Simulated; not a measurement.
# Polarisability and absorbance of two-dimensional Y2CBr2 (model structure), part 3 of 3

Aim: how much light one layer of Y2CBr2 (model structure) absorbs, and at which energies. The structure is a model built here, which may or may not match a known phase.

DFT, PBE, plane-wave PAW, default files, scalar-relativistic, independent-particle optical response without local fields.

So far. Step 3 (Ground state and bands): There is a gap, 0.90 eV on the path, so no carriers' term is needed.

### 5. Static response with local fields

Perturbation theory gives the static response with local fields and the functional's kernel, and it needs no empty bands.

This step: DFT, PBE, plane-wave PAW, default files, scalar-relativistic, static field response by perturbation theory with local fields.

Input file input.yaml:

```yaml
crystal:
  lattice:
    - [3.7678635769, 2.9e-09, 0.0]
    - [-1.883931791, 3.2630655741, 0.0]
    - [0.0, 0.0, 21.53]
  atoms:
    - { symbol: "Y", position: [0.6666666667, 0.3333333333, 0.438067947] }
    - { symbol: "Y", position: [0.0, 0.0, 0.561932053] }
    - { symbol: Br, position: [0.0, 0.0, 0.3483127694] }
    - { symbol: Br, position: [0.6666666667, 0.3333333333, 0.6516872306] }
    - { symbol: C, position: [0.3333333333, 0.6666666667, 0.5] }
  periodic: [true, true, false]
kpoints:
  mp_grid: { grid: [8, 8, 1] }
scf:
  occupations: { method: fixed }
hamiltonian:
  xc: pbe
  pseudopotentials: { kind: paw }
dielectric: {}
```

Run with:

```
$ dft run input.yaml --threads 4 --pin off --max-ram 8192MiB --backend cpu --events-out ev --progress --plain --runs-dir out
```

Numbers of over 12 decimals in the logs are rounded to 6 here.

Output:

```text
[...]
Warning: crystal.symmetry: narrowed to the stabiliser of the run's FFT grids — unitary ops 12 → 6. A dielectric: run reduces its k-points by its symmetry operations and, unless it solves one direction alone, fills in the field directions that it does not solve by them, which is exact only for operations that map its FFT grids onto themselves: under any other, a row that it fills in would bear another direction's share of the grids' error, or an atom's Born charges a like atom's. Excluded: 6 operations. The run can therefore solve more perturbations, solve them on more k-points, or both, and cost more. [rest of the remark cut]
[...]
Crystal: 5 atoms, lattice volume = 453.226 Å³
Basis set: ecut = 420 eV, 8895 PW (Γ), exchange–correlation on 54×54×500 points (8 copies of the dense FFT grid, shifted against one another)
Bands: 25, of which v1, the nominal top of the filled ones, is band 20 counted from 1 (19 counted from 0)
Symmetry: 12 space group operations
k-points: 21 of 64 (irreducible under 2 space group operations, time reversal used)
[...]
SCF iter   1: F=—  HF=-13521.293841 eV  |F-HF|=—  |Δ(HF+E_count)|=         —  Δρ=1.07e-3  dr2=1.77e-2  ethr=1.77e-3  ⟨swp⟩=8.0  Hψ=2977  notcnv=0  defer=62
[...]
SCF iter   9: F=-13521.293412 eV  HF=-13521.293412 eV  |F-HF|=1.75e-10  |Δ(HF+E_count)|=   4.27e-9  Δρ=1.04e-7  dr2=4.67e-11  ethr=1.00e-12  ⟨swp⟩=19.7  Hψ=3572  notcnv=0
SCF 1 converged in 9 iterations: F = -13521.293412 eV  dr2 = 4.67e-11
[...]
DFPT response loops at Γ: preconditioner auto → none (the input reference at scf.mixing.eps_inf says where Resta's filter doesn't serve); β = 0.50; Broyden in place of MSR1
── the response to a field inside a basis, on 14×14×1 k-points: an SCF that follows is theirs, and a resumed run solves both again ──
Bands: 21, of which v1, the nominal top of the filled ones, is band 20 counted from 1 (19 counted from 0)
k-points: 56 of 196 (irreducible under 2 space group operations, time reversal used)
[...]
Eigensolver: Dense (56 Hₖ)
SCF iter   1: F=—  HF=-13521.284279 eV  |F-HF|=—  |Δ(HF+E_count)|=         —  Δρ=7.39e-5  dr2=1.61e-5  ethr=1.00e-1
[...]
SCF iter   4: F=-13521.284286 eV  HF=-13521.284286 eV  |F-HF|=2.00e-9  |Δ(HF+E_count)|=   5.90e-7  Δρ=2.10e-6  dr2=2.21e-8  ethr=3.26e-9
SCF 1 converged in 4 iterations: F = -13521.284286 eV  dr2 = 2.21e-8
[...]
SCF converged after 9 iterations
Free energy (F): -13521.293412 eV
[...]
Internal energy: -13521.293412 eV  (E = F + TS)
E sigma→0 (E₀):  -13521.293412 eV
Fermi energy:    -5.666046 eV
[...]
--- Band table (eV; the first three rows and the last of 21) ---
  k-point 0: bands = [... 16 lower, -7.4283, -6.5317, -5.6660, -5.6660, -2.8043, -2.8043, -2.5418, -1.7542, ... 1 higher]
  k-point 1: bands = [... 16 lower, -7.5104, -6.4272, -6.0228, -5.7327, -3.2623, -2.5350, -2.4217, -1.4740, ... 1 higher]
  k-point 2: bands = [... 16 lower, -7.7044, -6.4076, -6.2896, -5.7804, -4.0170, -2.1647, -1.8441, -1.3825, ... 1 higher]
  k-point 20: bands = [... 16 lower, -8.5107, -6.7308, -6.2775, -5.9734, -3.1805, -2.8727, -0.9959, -0.8158, ... 1 higher]
--- Dielectric response (ions clamped): 3 representative field directions + reference, inside a basis on a mesh of 196 k-points (Σ response iterations 18) ---
  ε∞ (high-frequency dielectric tensor):
        3.208798    -0.000000     0.000000
        0.000000     3.208798     0.000000
        0.000000     0.000000     1.210033
  α∞ (the layer's polarisability for a field applied outside it; Å, Gaussian; ε∞ is over the cell's 36.863 Å):
        6.479482    -0.000000     0.000000
        0.000000     6.479482     0.000000
        0.000000     0.000000     0.616129
  Born effective charges Z* (e; rows j = field, columns β = displacement):
    site 0:
         4.43339   -0.00000   -0.00000
        -0.00000    4.43339    0.00000
        -0.00000    0.00000    0.41195
    site 1:
         4.43339   -0.00000   -0.00000
        -0.00000    4.43339    0.00000
        -0.00000    0.00000    0.41195
    site 2:
        -1.55008   -0.00000   -0.00000
         0.00000   -1.55008    0.00000
        -0.00000    0.00000   -0.21608
    site 3:
        -1.55008   -0.00000   -0.00000
         0.00000   -1.55008    0.00000
        -0.00000    0.00000   -0.21608
    site 4:
        -5.76661    0.00000    0.00000
         0.00000   -5.76661   -0.00000
         0.00000   -0.00000   -0.39174
  Z* charge neutrality: 4.734e-3 e pre-enforcement
  solved inside a basis spanned on kpoints, on 14×14×1 k-points, its susceptibility summed on 18×18×1: ε∞ is read to err by 1.8e-2, Z* by 5.1e-2 e (field_mesh: kpoints solves on kpoints); Z* is corrected for what the basis lacks
```

Run time: 1.8 min. Hardware: 4 threads of AMD EPYC 7R43, shared host; peak memory 1.8 GiB; 6.6 min of CPU time.

This step gave:

```
static polarisability along x : 6.479 Å
```

Polarisability per area with local fields (Å):

```
6.48 0.00 0.00
0.00 6.48 0.00
0.00 0.00 0.62
```

Diagonal elements. Born, by row:

```
atom  Z*xx (e)  Z*yy (e)  Z*zz (e)
  Y1     4.433     4.433     0.412
  Y2     4.433     4.433     0.412
 Br3     -1.55     -1.55    -0.216
 Br4     -1.55     -1.55    -0.216
  C5    -5.767    -5.767    -0.392
```

The principal values of the polarisability per area with local fields are 0.62, 6.48 and 6.48 Å.

### 6. Results

```json
{"gap on the path": "0.899 eV", "least direct gap on the path": "0.951 eV", "static polarisability along x": "6.92 Å", "onset (0.5 % absorbance, or the direct gap if higher)": "0.951 eV", "strongest absorbance peak": "6.48 eV", "peak absorbance": "28.2 %", "static polarisability along x (static response with local fields)": "6.48 Å"}
```

At this level (PBE, independent particles) the Y2CBr2 sheet has a static in-plane polarisability of 6.92 Å (6.48 Å with local fields) and absorbs 5.2 % of green light at normal incidence. The gap is indirect (0.90 eV), so absorption without phonons can begin only at the direct gap of 0.95 eV. Lines 0.05 eV wide carry a tail of absorption under the direct gap, past the threshold already at 0.90 eV. In the base run the highest peak of the absorbance is 28.2 % of normally incident light, at 6.48 eV (E ∥ x, up to 12 eV). With local fields and the functional's kernel the static response is 6.48 against 6.92 for independent particles (-6 %). In the base spectrum excitons and phonon-assisted transitions are missing, and so are local fields; PBE gaps are as a rule too small, which pulls the onset down and the polarisability up. In the base run ε includes the program's bounded estimate of what the bands above those summed add. In the base run the cell is 21.5 Å high, and the in-plane polarisability is (ε − 1) times that height over 4π; a run in another cell uses its own height.

[Logs are printed without paths, hosts, clocks, repeated set-up lines and the standing remarks that a program may print on its own settings, such as how far it seeks lower states.]

[Hosts, paths, dates, database ids (printed as entryN), source tags and the programs' standing remarks are cut or masked in the printed files.]
